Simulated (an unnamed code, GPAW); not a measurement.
**Energy-loss spectra of SnSeO (model structure) at finite momentum**

What would EELS show for SnSeO (model structure) at finite q? The cell was made here by substitution or stacking, whether or not such a phase is known. The cell is first relaxed with the unnamed code.

Calculated with GPAW 26.7.0; DFT, revPBE, plane-wave PAW (GPAW data sets), scalar-relativistic, RPA, finite momentum transfer.

## 1. Starting point

The cell holds 3 atoms: 1 Sn, 1 Se and 1 O. Its edges and angles: a = 3.398 Å, b = 3.398 Å, c = 29.285 Å, α = 90.0°, β = 90.0°, γ = 120.0°. All S replaced by O in a single layer of SnSeS. Vacuum lies along c. The height across the vacuum is the one that the program set for its solve, not the one typed.

## 2. Relaxation

The structure was built or cut out here, so it is relaxed before any spectrum is computed.

This step: DFT, revPBE, plane-wave PAW, default files, scalar-relativistic, relaxation (unnamed code).

File input.yaml:

```yaml
crystal:
  lattice:
    - [3.3976117298, 2.9e-09, 0.0]
    - [-1.6988058674, 2.9424180687, 0.0]
    - [0.0, 0.0, 19.0352208]
  atoms:
    - { symbol: Sn, position: [0.3333333333, 0.6666666667, 0.49653545] }
    - { symbol: Se, position: [0.0, 0.0, 0.57203853] }
    - { symbol: O, position: [0.6666666667, 0.3333333333, 0.42796147] }
  periodic: [true, true, false]
kpoints:
  mp_grid: { grid: [8, 8, 1] }
scf:
  occupations: { method: fermi_dirac, width: 0.05 }
hamiltonian:
  xc: revpbe
output:
  forces: true
  stress: true
relax:
  f_tol: 0.02
  max_steps: 50
  cell: {}
```

Started as:

```
$ dft run input.yaml --threads 1 --pin off --max-ram 4096MiB --backend cpu --events-out ev --progress --plain --runs-dir out
```

Numbers of over 12 decimals in the logs are rounded to 6 here.

Output:

```text
[...]
F+E_penalty+E_count = -12071.88148981 eV   max|allowed force component| = 1.235e-3 eV/Å   (the final SCF, on the basis selected at the relaxed cell)
  cell:  # Å, volume = 323.1772 Å³
    - [3.569701, 3.0399254242955685e-9, 0]
    - [-1.784851, 3.091452, 0]
    - [0, 0, 29.285077]
  atoms:
    - { symbol: Sn, position: [0.333333, 0.666667, 0.315462] }
    - { symbol: Se, position: [-4.2700659873739274e-19, 4.2700659873739563e-19, 0.373162] }
    - { symbol: O, position: [0.666667, 0.333333, 0.284120] }
[key lines of the parts left out:]
SCF converged after 8 iterations
Free energy (F): -12071.881490 eV
Fermi energy:    -5.361289 eV
P = ½ c Tr σ = -0.0066 N/m
```

Elapsed: 50 s, on 1 thread of Arm Neoverse V1, shared host; peak memory 0.47 GiB.

With the open boundary the program solves in a cell lengthened to 29.3 Å along the normal; volumes below are of that cell.

Step by step:

```tsv
step	energy less that of the first step (eV)	largest force component (eV/Å)	volume (Å³)
1	0.0000	7.2039	292.77
2	-1.1238	0.4768	296.98
3	-1.2326	0.4290	320.16
4	-1.2420	0.1556	321.52
5	-1.2431	0.0291	321.71
6	-1.2432	0.0007	321.75
7*	-1.2578	0.0020	321.75
8	-1.2577	0.0010	323.18
9*	-1.2581	0.0012	323.18
```

Relaxation steps marked * repeat the geometry before them on a plane-wave basis chosen anew for their cell, so energy and pressure can jump there.

The run keeps the 6 symmetry operations that it works with, so distortions that break them were not tested.

```tsv
cell as run	before	after	change
a (Å)	3.398	3.570	+5.1 %
b (Å)	3.398	3.570	+5.1 %
```

The atoms that moved most (Å, along periodic axes as changes of fractional coordinates times the final cell, across vacuum about the mean position):

```tsv
atom	dx	dy	dz	length
Sn1	0.000	0.000	-0.213	0.213
O3	0.000	0.000	0.174	0.174
Se2	0.000	0.000	0.039	0.039
```

The relaxed structure:

```
Sn Se O
1.0
     3.56970    0.00000    0.00000
    -1.78485    3.09145    0.00000
     0.00000    0.00000   29.28508
Sn Se O
1 1 1
Cartesian
  0.0000 2.0610 9.2383
  0.0000 0.0000 10.9281
  1.7849 1.0305 8.3205
```

The relaxation ends with a largest force component of 0.0012 eV/Å.

## 3. Ground state

The self-consistent density comes first; it also tells whether there is a gap, which decides the occupations and the need for a Drude term.

This step: DFT, revPBE, plane-wave PAW (GPAW data sets), scalar-relativistic, ground state (GPAW 26.7.0).

The cell differs from the one that the last finished run ended in (c 29.285 → 19.035 Å).

File gs.py:

```python
from ase import Atoms
from ase.dft.bandgap import bandgap
from gpaw import GPAW, PW, FermiDirac

atoms = Atoms(['Sn', 'Se', 'O'],
              cell=[[3.569701255028, 0.000000003059, 0.000000000000],
                    [-1.784850630163, 3.091451969246, 0.000000000000],
                    [0.000000000000, 0.000000000000, 19.035220800000]],
              scaled_positions=[[0.333333333333, 0.666666666667, 0.479724673700],
                                [1.000000000000, 0.000000000000, 0.568494436200],
                                [0.666666666667, 0.333333333333, 0.431505563800]],
              pbc=[True, True, False])
atoms.calc = GPAW(mode=PW(500), xc='revPBE', kpts={'size': (7, 7, 1), 'gamma': True},
                  occupations=FermiDirac(0.05), maxiter=150, txt='gs.txt')
print('energy (eV)', atoms.get_potential_energy())
print('Fermi level (eV)', atoms.calc.get_fermi_level())
print('valence electrons', atoms.calc.get_number_of_electrons())
print('gap (eV)', bandgap(atoms.calc, output=None)[0])
print('direct gap (eV)', bandgap(atoms.calc, direct=True, output=None)[0])
atoms.calc.write('gs.gpw')
```

Started as:

```
$ OMP_NUM_THREADS=1 python gs.py
```

Output:

```text
__  _  _
 | _ |_)|_||  |
 |__||  | ||/\| - 26.7.0

Versions:
  Python: 3.12.14
  ASE:    3.29.0
  Numpy:  2.5.5
  Scipy:  1.18.1
  Libxc:  7.0.0

Input parameters:
  mode=PW(ecut=500.0),
  kpts=MonkhorstPack(size=(7, 7, 1), gamma=True),
  maxiter=150,
  occupations=Occupations(name='fermi-dirac', width=0.05, fixmagmom=False),
  xc=XC(name='revPBE')

Diagonalizing LCAO Hamiltonian
Converting LCAO to pw mode

[...]
|          0 |       -24.220 |     2.000 |
|        ... |               |           |
|          6 |       -15.853 |     2.000 |
|          7 |        -8.339 |     2.000 |
[...]
|         15 |         2.669 |     0.000 |
|         16 |         2.848 |     0.000 |

No gap
No difference between direct/indirect transitions
vacuum-level: 3.167  # V

--- standard output ---
energy (eV) -13.412495
Fermi level (eV) -2.209780
valence electrons 26.0
gap (eV) 0.0
direct gap (eV) 0.0
[key lines of the parts left out:]
Converged in 11 steps
Free energy:     -13.414357
dipole moment: (-9.469138, -9.696060, 0.030591)  # |e|*Ang
```

Numbers from this step:

* energy: -13.41 eV
* Fermi energy: -2.210 eV
* electrons: 26

There are states at the Fermi level within the smearing, so the occupations stay smeared.

## 4. Bands for the response

At the fixed density, many empty bands are solved on the mesh of the response, since the spectrum sums over them.

This step: DFT, revPBE, plane-wave PAW (GPAW data sets), scalar-relativistic, bands at fixed density (GPAW 26.7.0).

File nscf.py:

```python
from ase.dft.bandgap import bandgap
from gpaw import GPAW, FermiDirac

calc = GPAW('gs.gpw').fixed_density(kpts={'size': (30, 30, 1), 'gamma': True}, nbands=55, convergence={'bands': 49},
                                    occupations=FermiDirac(0.05), txt='nscf.txt')
print('gap (eV)', bandgap(calc, output=None)[0])
print('direct gap (eV)', bandgap(calc, direct=True, output=None)[0])
print('top band over the Fermi level (eV)', min(calc.get_eigenvalues(kpt=k)[48] for k in range(len(calc.get_ibz_k_points()))) - calc.get_fermi_level())
calc.write('full.gpw', mode='all')
```

Started as:

```
$ OMP_NUM_THREADS=1 python nscf.py
```

Output:

```text
Diagonalizing LCAO Hamiltonian
Converting LCAO to pw mode
convergence criteria:
- Maximum integral of absolute [eigenst]ate change: 4e-08 eV^2 / valence electron
maximum number of iterations: 150

SCF iterations
|iter     |      energy | eigst |  dens |
|iter:   1||             | +3.55 |       |
|iter:   2||             | +2.14 |       |
|iter:   3||             | +1.22 |       |
[...]
|iter:  14||             | -6.84 |       |
|iter:  15||             | -7.37 |       |
|iter:  16||             | -7.86c|       |
SCF steps: 16
  __  _  _
 | _ |_)|_||  |
 |__||  | ||/\| - 26.7.0

Versions:
  Python: 3.12.14
  ASE:    3.29.0
  Numpy:  2.5.5
  Scipy:  1.18.1
  Libxc:  7.0.0

Input parameters:
  mode=PW(ecut=500.0),
  convergence={'bands': 49},
  gpts=array([ 20,  20, 100]),
  kpts=MonkhorstPack(size=(30, 30, 1), gamma=True),
  maxiter=150,
  nbands=55,
  occupations=Occupations(name='fermi-dirac', width=0.05, fixmagmom=False),
  parallel={},
  xc=XC(name='revPBE')

--- standard output ---
gap (eV) 0.0
direct gap (eV) 0.0
top band over the Fermi level (eV) 18.900917
```

## 5. Loss at finite momentum

At finite momentum transfer the loss function −Im 1/ε shows plasmons and single-particle transitions.

This step: DFT, revPBE, plane-wave PAW (GPAW data sets), scalar-relativistic, RPA, finite momentum transfer (GPAW 26.7.0).

File eels.py:

```python
import numpy as np
from gpaw.response.df import DielectricFunction

df = DielectricFunction('full.gpw', frequencies={'type': 'nonlinear', 'domega0': 0.03, 'omega2': 8},
                        ecut=50,
                        eta=0.05,
                        nbands=49,
                        truncation='2D',
                        txt='df.txt')
for i, q_c in enumerate([[0.1000000000, 0.0000000000, 0.0000000000], [0.2666666667, 0.0000000000, 0.0000000000], [0.5000000000, 0.0000000000, 0.0000000000]]):
    df.get_eels_spectrum(xc='RPA', q_c=np.array(q_c), filename=f'eels_{i}.csv')
```

Started as:

```
$ OMP_NUM_THREADS=1 python eels.py
```

Output:

```text
Using integrator: PointIntegrator
NonLinearFrequencyDescriptor(from 0.000 to 43.235 eV, 446 points)
Nonperiodic BCs:  [False False  True]
Using integrator: PointIntegrator
NonLinearFrequencyDescriptor(from 0.000 to 43.235 eV, 446 points)
Nonperiodic BCs:  [False False  True]
Using integrator: PointIntegrator

Calculating chi0 body with:
    Ground state adapter containing:
    Number of spins: 1
    Number of kpoints: 900
    Number of irreducible kpoints: 91
    Number of completely occupied states: 11
    Number of partially occupied states: 14

    Linear response parametrization:
    q_c: [0.1, 0.0, 0.0]
    Number of frequency points: 446
    Planewave cutoff: 50.0
    Number of bands: 49
    Number of planewaves: 157
    Broadening (eta): 0.05

Integrating chi0 body.

Symmetries of q_c:
    Direct symmetries (Uq -> q): 2
    Indirect symmetries (TUq -> q): 0
In total 2 allowed symmetries.

465 groups of equivalent kpoints. 48.333333% reduction.

Integral kind: spectral function
```

Read-outs, printed or worked out from the files:

```
centre of weight of the strongest loss peak in the window : 12.14 eV
```

The loss function −Im 1/ε(q,E) has structure finer than the step of the table below, so its rows give means over 0.5 eV, whole bins alone (the curve runs from 0 to 18.9 eV). Peaks (eV: height): q = 0.20 Å⁻¹ 0.72: 0.234, 8.15: 0.588, 9.09: 0.676, 9.75: 0.737, 12.18: 0.907, 14.31: 0.800; q = 0.54 Å⁻¹ 3.22: 0.0838, 17.94: 0.479; q = 1.02 Å⁻¹ 3.85: 0.0570, 13.17: 0.206.

The momentum lies along (0.87, 0.50, 0.00); shown as far as the bands summed reach, 19 eV; for a sheet the height is as the program scales it. Table of loss function −Im 1/ε(q,E) by energy loss; means over each step:

```tsv
energy loss (eV)	q = 0.20 Å⁻¹	q = 0.54 Å⁻¹	q = 1.02 Å⁻¹
0.5	0.121	0.00491	5.2e-4
1.0	0.104	0.0107	0.00341
1.5	0.0343	0.0172	0.00242
2.0	0.0541	0.0119	0.00662
2.5	0.0581	0.0189	0.0107
3.0	0.0872	0.0537	0.0225
3.5	0.0556	0.0490	0.0379
4.0	0.0576	0.0227	0.0382
4.5	0.105	0.0381	0.0196
5.0	0.126	0.0330	0.0130
5.5	0.212	0.0406	0.0274
6.0	0.277	0.0761	0.0397
6.5	0.270	0.102	0.0392
7.0	0.381	0.131	0.0485
7.5	0.438	0.148	0.0566
8.0	0.514	0.158	0.0743
8.5	0.503	0.173	0.0879
9.0	0.629	0.209	0.102
9.5	0.647	0.209	0.100
10.0	0.695	0.202	0.118
10.5	0.611	0.200	0.118
11.0	0.754	0.252	0.119
11.5	0.844	0.261	0.115
12.0	0.842	0.299	0.145
12.5	0.837	0.353	0.179
13.0	0.702	0.355	0.194
13.5	0.733	0.398	0.198
14.0	0.705	0.385	0.191
14.5	0.729	0.413	0.190
15.0	0.635	0.428	0.190
15.5	0.558	0.436	0.179
16.0	0.507	0.439	0.180
16.5	0.402	0.448	0.184
17.0	0.352	0.442	0.192
17.5	0.363	0.442	0.200
18.0	0.341	0.470	0.210
18.5	0.313	0.444	0.231
```

## 6. A changed input

In this try the input is made faulty on purpose, to show what that does.

eels.py, as its differences from that of step 5:

```diff
@@ -9,3 +9,3 @@
                         txt='df.txt')
-for i, q_c in enumerate([[0.1000000000, 0.0000000000, 0.0000000000], [0.2666666667, 0.0000000000, 0.0000000000], [0.5000000000, 0.0000000000, 0.0000000000]]):
+for i, q_c in enumerate([[0.0137000000, 0.0000000000, 0.0000000000]]):
     df.get_eels_spectrum(xc='RPA', q_c=np.array(q_c), filename=f'eels_{i}.csv')
```

Started as:

```
$ OMP_NUM_THREADS=1 python eels.py
```

Output:

```text
Using integrator: PointIntegrator
NonLinearFrequencyDescriptor(from 0.000 to 43.235 eV, 446 points)
Nonperiodic BCs:  [False False  True]
Using integrator: PointIntegrator
NonLinearFrequencyDescriptor(from 0.000 to 43.235 eV, 446 points)
Nonperiodic BCs:  [False False  True]
Using integrator: PointIntegrator

Calculating chi0 body with:
    Ground state adapter containing:
    Number of spins: 1
    Number of kpoints: 900
    Number of irreducible kpoints: 91
    Number of completely occupied states: 11
    Number of partially occupied states: 14

    Linear response parametrization:
    q_c: [0.0137, 0.0, 0.0]
    Number of frequency points: 446
    Planewave cutoff: 50.0
    Number of bands: 49
    Number of planewaves: 165
    Broadening (eta): 0.05

Integrating chi0 body.

Symmetries of q_c:
    Direct symmetries (Uq -> q): 2
    Indirect symmetries (TUq -> q): 0
In total 2 allowed symmetries.

465 groups of equivalent kpoints. 48.333333% reduction.

Integral kind: spectral function

--- standard output ---
[traceback left out]
ValueError: Requested k-point is not on the grid. Please check that your q-points of interest are commensurate with the k-point grid.
```

The run ended with an error.

The program's message: “ValueError: Requested k-point is not on the grid. Please check that your q-points of interest are commensurate with the k-point grid.”

The fault put into the input: a momentum transfer that is no difference of mesh points.

The base run's input doesn't have this fault.

## 7. What came out

```yaml
centre_of_weight_of_the_strongest_loss_peak_in_the_window: 12.1 eV
```

What this shows: At q = 0.20 Å⁻¹ the loss function has distinct maxima near 9.1 eV, 9.8 eV, 12.2 eV and 14.3 eV. Heights and fine structure depend on the k-mesh and the broadening typed. The window ends at 19 eV, and stronger loss can lie above it. 

[Machine, clock and banner lines and Python warnings are left out of the logs.]

[Logs are printed without paths, hosts, clocks, repeated set-up lines and the standing remarks that a program may print on its own settings, such as how far it seeks lower states.]

[Hosts, paths, dates, database ids (printed as entryN), source tags and the programs' standing remarks are cut or masked in the printed files.]
